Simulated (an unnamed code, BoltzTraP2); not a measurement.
## Carriers in Ga2O3

How do electrons and holes move in Ga2O3? Find the band edges, their curvature and the transport coefficients against doping.

Method: DFT LDA, scalar-relativistic, plane waves, PAW, in the unnamed code.

The experiments to compare with:

“Theoretical and experimental investigation of optical absorption anisotropy in beta-Ga2O3” (2015, arxiv:1511.02601) reports for Ga2O3, monoclinic beta, by polarised optical absorption, Tauc extrapolation (nominally undoped (-201) EFG wafer, 0.65 mm thick, 300 K): band gap (optical absorption edge, E parallel to [102]) 4.52 eV [Absorption onset of a 0.65 mm thick n-type (-201) wafer, a different sample from the E||c …].

For Ga2O3, beta, monoclinic (bulk crystal), “Cd acceptors in Ga2O3, an atomistic view” (2019, arxiv:1908.09569) quotes earlier work: effective mass (electron, conduction band minimum at Gamma) 0.28 m_e [literature value quoted in passing in the theory part; direction and method not stated].

## Step 1: The starting structure

Symmetry: C2/m, No. 12, monoclinic system. Conventional cell: a = 12.214 Å, b = 3.037 Å, c = 5.798 Å, α = 90.00°, β = 103.83°, γ = 90.00°. Ga has 4 O at 1.83 to 1.86 Å nearest. Nearest to Ga lie 6 O at 1.94 to 2.07 Å. O has 3 Ga at 1.83 to 1.94 Å nearest. Nearest to O lie 4 Ga at 1.86 to 2.07 Å. Nearest to O lie 3 Ga at 1.83 to 1.94 Å. Farther neighbours and most contacts between anions are not listed.

## Step 2: A first look on a coarse mesh

A cheap first run: it tells metal from semiconductor and sets the mesh and the occupations of what follows.

File input.yaml:

```yaml
crystal:
  lattice:
    - [6.107, -1.51855, 0.0]
    - [6.107, 1.51855, 0.0]
    - [-1.385989, 0.0, 5.630009]
  atoms:
    - { symbol: Ga, position: [0.0905, 0.0905, 0.7946] }
    - { symbol: Ga, position: [0.9095, 0.9095, 0.2054] }
    - { symbol: Ga, position: [0.65866, 0.65866, 0.31402] }
    - { symbol: Ga, position: [0.34134, 0.34134, 0.68598] }
    - { symbol: O, position: [0.1645, 0.1645, 0.1098] }
    - { symbol: O, position: [0.8355, 0.8355, 0.8902] }
    - { symbol: O, position: [0.1733, 0.1733, 0.5632] }
    - { symbol: O, position: [0.8267, 0.8267, 0.4368] }
    - { symbol: O, position: [0.4959, 0.4959, 0.2566] }
    - { symbol: O, position: [0.5041, 0.5041, 0.7434] }
kpoints:
  mp_grid: { grid: [6, 6, 4] }
hamiltonian:
  xc: lda
scf:
  occupations: { method: gaussian, width: 0.05 }
output:
  forces: true
  stress: true
  eigenvalues: true
```

The run is started by

```bash
> dft run input.yaml --threads 4 --pin off --max-ram 10240MiB --backend cpu --events-out ev --progress --plain --runs-dir out
```

Numbers of over 12 decimals in the logs are rounded to 6 here.

The program printed:

```text
basis.fft_grid_basis auto: the FFT boxes are laid along the combinations [[1, -1, 0], [0, 1, 0], [0, 0, 1]] of the cell's own vectors, 3.037, 6.293 and 5.798 Å long. The dense box has 24×45×40 points. Along the cell's own vectors, as sized, it would have 45×45×40, 1.88 times as many. Of the 4 symmetry operations that the crystal satisfies within crystal.symmetry.tolerance (time reversal apart; of a slab, those that k [...]
Engine: dft, x86_64-unknown-linux-gnu
Pseudopotentials: kind: paw
Pseudopotential: Ga, paw, valence charge 13, recommended cutoff 420 eV (normal), Ga.paw
Pseudopotential: O, paw, valence charge 6, recommended cutoff 420 eV (normal), O.paw
Functional definition: SPW92
  exchange = slater_x
  correlation = pw_c
Crystal: 10 atoms, lattice volume = 104.423 Å³
Basis set: ecut = 420 eV, 2037 PW (Γ), FFT grids on a1−a2, a2, a3
Bands: 54, of which v1, the nominal top of the filled ones, is band 44 counted from 1 (43 counted from 0)
Symmetry: 4 space group operations
Space group: C2/m (ITA 12), of the structure as read, at distance tolerance 4.7e-5 Å
k-points: 47 of 144
Non-local potential: Ga, projectors of the file, l = 0: 2, l = 1: 2, l = 2: 3, l = 3: 1
Non-local potential: O, projectors of the file, l = 0: 2, l = 1: 2, l = 2: 1
PAW form: soft (Blöchl's): semilocal exchange-correlation on the pseudo side does not see the compensation charge
PAW frozen core: Ga, regenerated for the run's functional, and the local potential with it (the file was generated under x = pbe(κ = 0.804, μ = 0.219515), c = pbe(β = 0.066725))
PAW frozen core: O, regenerated for the run's functional, and the local potential with it (the file was generated under x = pbe(κ = 0.804, μ = 0.219515), c = pbe(β = 0.066725))
PAW one-centre angular grid: Ga, 590 points (default); XC on 64 Gauss nodes
PAW one-centre angular grid: O, 110 points (default); XC on 64 Gauss nodes
Initial density: superposition of atomic densities (neutral atoms: chi_scale 0, normalization atom), corrected by the library's trained network
Initial wavefunctions: pseudopotential atomic-orbital guess
Functional: x = slater, c = lda
SCF iter   1: F=—  HF=-18163.969014 eV  |F-HF|=—  |Δ(HF+E_count)|=         —  Δρ=1.91e-2  dr2=3.17e-1  ethr=1.77e-3  ⟨swp⟩=6.0  Hψ=9343  notcnv=0  defer=23
preconditioner: auto → Resta (q_TF=auto, 2.652 Å⁻¹)  ε∞=4.8  [insulator: Δε(μ)=2.151 eV  Ē_g=17.596 eV  σ=0.050 eV  W_gap=1.00  n_scr=34 (ndim 8)  ℏωp=34.1 eV  f_vac=0.014  D(μ)=0.00/eV (n_scr^D=0)  ε∞_Penn≈4.8]
SCF iter   2: F=—  HF=-18163.877346 eV  |F-HF|=—  |Δ(HF+E_count)|=   9.17e-2  Δρ=4.14e-3  dr2=7.48e-3  ethr=3.60e-4  ⟨swp⟩=2.0  Hψ=3846  notcnv=0  defer=188
SCF iter   3: F=—  HF=-18163.875444 eV  |F-HF|=—  |Δ(HF+E_count)|=   1.90e-3  Δρ=2.02e-3  dr2=2.27e-3  ethr=8.50e-6  ⟨swp⟩=2.4  Hψ=4020  notcnv=0  defer=94
automatic band count: iteration 3 solves 52 bands in place of 54: the levels show a gap, and the empty bands left out lie too high to hold charge; the band table lists the bands solved (type scf.n_extra_bands for more)
SCF iter   4: F=—  HF=-18163.874883 eV  |F-HF|=—  |Δ(HF+E_count)|=   5.60e-4  Δρ=5.30e-4  dr2=2.00e-4  ethr=2.58e-6  ⟨swp⟩=2.9  Hψ=4855  notcnv=0  defer=94
SCF iter   5: F=—  HF=-18163.874759 eV  |F-HF|=—  |Δ(HF+E_count)|=   1.25e-4  Δρ=1.42e-4  dr2=1.50e-5  ethr=2.27e-7  ⟨swp⟩=2.0  Hψ=4228  notcnv=0  defer=94
SCF iter   6: F=—  HF=-18163.874764 eV  |F-HF|=—  |Δ(HF+E_count)|=   5.07e-6  Δρ=2.72e-5  dr2=6.31e-7  ethr=1.71e-8  ⟨swp⟩=3.0  Hψ=4481  notcnv=0  defer=94
SCF iter   7: F=—  HF=-18163.874764 eV  |F-HF|=—  |Δ(HF+E_count)|=   1.16e-8  Δρ=1.43e-5  dr2=1.78e-7  ethr=1.14e-10  ⟨swp⟩=8.6  Hψ=10460  notcnv=0
SCF iter   8: F=-18163.874764 eV  HF=-18163.874764 eV  |F-HF|=3.54e-9  |Δ(HF+E_count)|=   5.01e-8  Δρ=3.98e-6  dr2=1.26e-8  ethr=1.14e-10  ⟨swp⟩=4.0  Hψ=8712  notcnv=0
SCF 1 converged in 8 iterations: F = -18163.874764 eV  dr2 = 1.26e-8
  greatest PAW one-centre occupation: 0.998 electrons in one spin orbital (limit 2), on the Ga atom at site 3 (counted from 0), in its partial waves of l = 2
SCF converged after 8 iterations
Free energy (F): -18163.874764 eV
Harris-Foulkes:  -18163.874764 eV  (|F-HF|=3.54e-9)
Internal energy: -18163.874764 eV  (E = F + TS)
E sigma→0 (E₀):  -18163.874764 eV
Fermi energy:    8.994442 eV
--- Per-component energies (eV) ---
  E_band       = -126.248551
  E_kinetic    = 1514.322453
  E_local      = -9096.366552  (includes V_loc(G=0)·N_el)
  E_nonlocal   = 2039.699223
  E_hartree    = 4071.297910
  E_xc         = -703.741164
  E_vxc        = -786.888853  (∫ρ·V_xc dr)
  E_paw        = -8571.823141  (= ΣΔE_a)
  E_vpaw       = -1939.628495  (= ΣTr[D̂ρ^β])
  E_aug_tail   = 0.014523  (compensation charges beyond the density's cutoff)
  E_ewald      = -7424.773464
  E_core_change = 7.495449  (= ΣΔE_core)
  E_smearing   = -0.000000  (= −TS)
  E_closure    = 0.000000  (closes the sum)
  Σ components = -18163.874764   (vs F -18163.874764, Δ=0.00e0)
--- Forces (eV/Å), atoms counted from 1 ---
  atom   1  Ga     0.01811633    -0.00000000     0.05620498
  atom   2  Ga    -0.01811633     0.00000000    -0.05620498
  atom   3  Ga    -0.00929118    -0.00000000     0.02171975
  atom   4  Ga     0.00929118     0.00000000    -0.02171975
  atom   5  O     -0.07408326     0.00000000    -0.04830504
  atom   6  O      0.07408326    -0.00000000     0.04830504
  atom   7  O      0.03813718     0.00000000    -0.02091276
  atom   8  O     -0.03813718    -0.00000000     0.02091276
  atom   9  O      0.03412683     0.00000000    -0.01795702
  atom  10  O     -0.03412683    -0.00000000     0.01795702
  max |Σ_I F_I| component: 1.39e-17 eV/Å
--- Stress (GPa, compression-positive) ---
       -3.737925       0.000000      -0.024891
        0.000000      -3.994665       0.000000
       -0.024892       0.000000      -4.420510
  P = ⅓ Tr σ = -4.0510 GPa (-40.510 kbar)
--- Band table (eV; the first three rows and the last of 47) ---
  k-point 0: bands = [... 40 lower, 7.1645, 7.3496, 7.5419, 7.8140, 10.1608, 13.3891, 14.3776, 14.4460, ... 4 higher]
  k-point 1: bands = [... 40 lower, 7.1809, 7.2538, 7.3560, 7.5647, 11.0934, 13.5736, 14.2090, 14.5898, ... 4 higher]
  k-point 2: bands = [... 40 lower, 7.1652, 7.1951, 7.3200, 7.5275, 12.5193, 12.6373, 14.4270, 14.8781, ... 4 higher]
  k-point 46: bands = [... 40 lower, 7.1794, 7.2132, 7.2285, 7.8281, 12.9239, 13.0411, 13.9743, 14.2363, ... 4 higher]
```

It took 8.7 s on 4 threads of Intel Xeon at 2.50GHz (Skylake/Cascade Lake), shared host; peak memory 0.57 GiB.

Reading the cycles: dr2 is the Hartree energy of the density residual (eV), the measure of convergence; HF is the Harris–Foulkes estimate of the energy, which meets the free energy F at convergence.

Numbers from this step:

| Quantity | Value |
| --- | --- |
| free energy | -18163.8748 eV |
| pressure | -4.051 GPa |
| energy per atom | -1816.3875 eV |
| volume per atom | 10.44 Å³/atom |
| VBM k | -0.5, -0.5, -0.5 |
| CBM k | 0, 0, 0 |
| gap on the ground-state mesh | 2.333 eV |
| direct gap on the ground-state mesh | 2.347 eV |

Force by atom:

```csv
atom,x (eV/Å),y (eV/Å),z (eV/Å),size
Ga1,0.0181,0.0000,0.0562,0.0591
Ga2,-0.0181,0.0000,-0.0562,0.0591
Ga3,-0.0093,0.0000,0.0217,0.0236
Ga4,0.0093,0.0000,-0.0217,0.0236
O5,-0.0741,0.0000,-0.0483,0.0884
O6,0.0741,0.0000,0.0483,0.0884
O7,0.0381,0.0000,-0.0209,0.0435
O8,-0.0381,0.0000,0.0209,0.0435
O9,0.0341,0.0000,-0.0180,0.0386
O10,-0.0341,0.0000,0.0180,0.0386
```

The cell starts stretched (-4.1 GPa), and the mesh shows a gap of 2.33 eV.

## Step 3: The cell as tabulated

The cell keeps its given size, so that the results do not carry the functional's error in volume. The ions relax in it.

input.yaml, as its differences from that of step 2:

```diff
@@ -17,3 +17,3 @@
 kpoints:
-  mp_grid: { grid: [6, 6, 4] }
+  mp_grid: { grid: [10, 10, 6] }
 hamiltonian:
@@ -21,3 +21,3 @@
 scf:
-  occupations: { method: gaussian, width: 0.05 }
+  occupations: { method: gaussian, width: 0.02 }
 output:
@@ -26 +26,6 @@
   eigenvalues: true
+  populations: true
+relax:
+  adjacent_minimum: "off"
+  f_tol: 0.001
+  max_steps: 60
```

The program printed:

```text
[...]
Crystal: 10 atoms, lattice volume = 104.423 Å³
Basis set: ecut = 420 eV, 2037 PW (Γ), FFT grids on a1−a2, a2, a3
Bands: 54, of which v1, the nominal top of the filled ones, is band 44 counted from 1 (43 counted from 0)
Symmetry: 4 space group operations
[...]
k-points: 172 of 600
[...]
SCF iter   1: F=—  HF=-18163.969910 eV  |F-HF|=—  |Δ(HF+E_count)|=         —  Δρ=1.91e-2  dr2=3.18e-1  ethr=1.77e-3  ⟨swp⟩=6.1  Hψ=34320  notcnv=0  defer=27
[...]
SCF iter   8: F=-18163.875493 eV  HF=-18163.875493 eV  |F-HF|=3.79e-9  |Δ(HF+E_count)|=   4.81e-8  Δρ=3.88e-6  dr2=1.19e-8  ethr=1.14e-10  ⟨swp⟩=4.0  Hψ=32082  notcnv=0
SCF 1 converged in 8 iterations: F = -18163.875493 eV  dr2 = 1.19e-8
[...]
relax step   1: F+E_penalty+E_count = -18163.87549283 eV  Δ(F+E_penalty+E_count) = +0.000e0 eV  max|allowed force component| = 7.375e-2 eV/Å  Δτ_max = 0.0000 Å  (8 SCF iters, dr2 threshold 1.00e-7 eV, accepted)
[...]
iter 1 solved again at ethr=3.35e-7 eV; its pass at ethr=3.10e-3 eV (dr2=2.95e-4 eV) is discarded
[...]
SCF iter   5: F=-18163.876456 eV  HF=-18163.876456 eV  |F-HF|=1.95e-7  |Δ(HF+E_count)|=   5.98e-8  Δρ=1.77e-5  dr2=2.46e-7  ethr=3.86e-10  ⟨swp⟩=9.0  Hψ=39618  notcnv=0
SCF 2 converged in 5 iterations: F = -18163.876456 eV  dr2 = 2.46e-7
relax step   2: F+E_penalty+E_count = -18163.87645583 eV  Δ(F+E_penalty+E_count) = -9.630e-4 eV  max|allowed force component| = 4.409e-2 eV/Å  Δτ_max = 0.0083 Å  (5 SCF iters, dr2 threshold 3.40e-7 eV, accepted)
SCF iter   1: F=—  HF=-18163.876830 eV  |F-HF|=—  |Δ(HF+E_count)|=         —  Δρ=9.15e-4  dr2=2.75e-4  ethr=2.69e-6  ⟨swp⟩=2.0  Hψ=20834  notcnv=0  defer=670
[...]
SCF iter   6: F=-18163.876754 eV  HF=-18163.876754 eV  |F-HF|=2.11e-10  |Δ(HF+E_count)|=   5.87e-8  Δρ=2.87e-6  dr2=1.05e-8  ethr=1.38e-10  ⟨swp⟩=8.9  Hψ=37880  notcnv=0
SCF 3 converged in 6 iterations: F = -18163.876754 eV  dr2 = 1.05e-8
relax step   3: F+E_penalty+E_count = -18163.87675417 eV  Δ(F+E_penalty+E_count) = -2.983e-4 eV  max|allowed force component| = 1.128e-2 eV/Å  Δτ_max = 0.0067 Å  (6 SCF iters, dr2 threshold 1.21e-7 eV, accepted)
[...]
relax step   4: F+E_penalty+E_count = -18163.87675968 eV  Δ(F+E_penalty+E_count) = -5.513e-6 eV  max|allowed force component| = 1.445e-2 eV/Å  Δτ_max = 0.0017 Å  (6 SCF iters, dr2 threshold 8.32e-9 eV, accepted)
[...]
relax step   5: F+E_penalty+E_count = -18163.87677180 eV  Δ(F+E_penalty+E_count) = -1.212e-5 eV  max|allowed force component| = 3.993e-3 eV/Å  Δτ_max = 0.0010 Å  (6 SCF iters, dr2 threshold 1.37e-8 eV, accepted)
SCF iter   1: F=—  HF=-18163.876773 eV  |F-HF|=—  |Δ(HF+E_count)|=         —  Δρ=6.68e-5  dr2=1.41e-6  ethr=2.85e-8  ⟨swp⟩=2.0  Hψ=19780  notcnv=0
[...]
SCF iter   5: F=-18163.876773 eV  HF=-18163.876773 eV  |F-HF|=2.40e-10  |Δ(HF+E_count)|=  4.18e-10  Δρ=6.25e-7  dr2=4.35e-10  ethr=1.38e-12  ⟨swp⟩=6.4  Hψ=35588  notcnv=0
SCF 6 converged in 5 iterations: F = -18163.876773 eV  dr2 = 4.35e-10
relax step   6: F+E_penalty+E_count = -18163.87677309 eV  Δ(F+E_penalty+E_count) = -1.292e-6 eV  max|allowed force component| = 3.722e-4 eV/Å  Δτ_max = 0.0003 Å  (5 SCF iters, accepted)
SCF converged after 5 iterations
Free energy (F): -18163.876773 eV
[...]
Internal energy: -18163.876773 eV  (E = F + TS)
E sigma→0 (E₀):  -18163.876773 eV
Fermi energy:    9.002925 eV
[...]
--- Forces (eV/Å), atoms counted from 1 ---
  atom   1  Ga    -0.00019838     0.00000000     0.00007464
  atom   2  Ga     0.00019838    -0.00000000    -0.00007464
  atom   3  Ga     0.00013556     0.00000000    -0.00004557
  atom   4  Ga    -0.00013556    -0.00000000     0.00004557
  atom   5  O     -0.00003609    -0.00000000     0.00021125
  atom   6  O      0.00003609     0.00000000    -0.00021125
  atom   7  O     -0.00012931     0.00000000     0.00001190
  atom   8  O      0.00012931    -0.00000000    -0.00001190
  atom   9  O     -0.00037218     0.00000000    -0.00002973
  atom  10  O      0.00037218    -0.00000000     0.00002973
  max |Σ_I F_I| component: 0.00e0 eV/Å
--- Stress (GPa, compression-positive) ---
       -3.457573       0.000000       0.094026
        0.000000      -3.837361       0.000000
        0.094026       0.000000      -4.124299
  P = ⅓ Tr σ = -3.8064 GPa (-38.064 kbar)
--- Band table (eV; the first three rows and the last of 172) ---
  k-point 0: bands = [... 40 lower, 7.1585, 7.3523, 7.5395, 7.8164, 10.1668, 13.3983, 14.3955, 14.4611, ... 6 higher]
  k-point 1: bands = [... 40 lower, 7.1801, 7.2051, 7.4902, 7.5934, 10.6468, 13.5326, 14.3000, 14.5435, ... 6 higher]
  k-point 2: bands = [... 40 lower, 7.1830, 7.2667, 7.2864, 7.5477, 11.5917, 13.4030, 14.2636, 14.7076, ... 6 higher]
  k-point 171: bands = [... 40 lower, 7.1900, 7.2024, 7.2192, 7.8285, 12.9326, 13.0522, 13.9637, 14.2634, ... 6 higher]
--- Relaxed structure (6 steps of the walk, 6 accepted, 0 SCFs on fresh bases) ---
  F+E_penalty+E_count = -18163.87677309 eV   max|allowed force component| = 3.722e-4 eV/Å
  atoms:
    - { symbol: Ga, position: [0.090465, 0.090465, 0.794955] }
    - { symbol: Ga, position: [0.909535, 0.909535, 0.205045] }
    - { symbol: Ga, position: [0.658413, 0.658413, 0.314755] }
    - { symbol: Ga, position: [0.341587, 0.341587, 0.685245] }
    - { symbol: O, position: [0.163296, 0.163296, 0.109955] }
    - { symbol: O, position: [0.836704, 0.836704, 0.890045] }
    - { symbol: O, position: [0.173640, 0.173640, 0.563839] }
    - { symbol: O, position: [0.826360, 0.826360, 0.436161] }
    - { symbol: O, position: [0.495913, 0.495913, 0.256953] }
    - { symbol: O, position: [0.504087, 0.504087, 0.743047] }
--- Löwdin populations: 10 sites ---
  site symbol       q [e]
     0     Ga     11.9966
     1     Ga     11.9966
     2     Ga     12.0257
     3     Ga     12.0257
     4      O      6.6242
     5      O      6.6242
     6      O      6.5973
     7      O      6.5973
     8      O      6.6169
     9      O      6.6169
  spilling = 0.003162 (of n_electrons = 88.000000)
```

Run time: 2.7 min. Hardware: 4 threads; peak memory 0.96 GiB; 10 min of CPU time.

Relaxation path:

```csv
step,energy less that of the first step (eV),largest force component (eV/Å)
1,0.0000,0.0737
2,-0.0010,0.0441
3,-0.0013,0.0113
4,-0.0013,0.0144
5,-0.0013,0.0040
6,-0.0013,0.0004
```

Forces are held to the 4 operations that the run works with; a distortion that breaks them can't arise in this run.

The atoms that moved most (Å):

```csv
atom,dx,dy,dz,length
O5,-0.015,0.000,0.001,0.015
O6,0.015,0.000,-0.001,0.015
Ga4,0.004,0.000,-0.004,0.006
Ga3,-0.004,0.000,0.004,0.006
```

Numbers from this step:

- free energy: -18163.8768 eV
- pressure: -3.806 GPa
- energy per atom: -1816.3877 eV
- VBM k: 0.4, -0.5, -0.5
- gap on the ground-state mesh: 2.328 eV
- direct gap on the ground-state mesh: 2.350 eV

[end of part 1 of 4]

[Launcher and loader lines and one remark on files are left out of these logs.]

[Logs are printed without paths, hosts, clocks, repeated set-up lines and the standing remarks that a program may print on its own settings, such as how far it seeks lower states.]

[Hosts, paths, dates, database ids (printed as entryN), source tags and the programs' standing remarks are cut or masked in the printed files.]
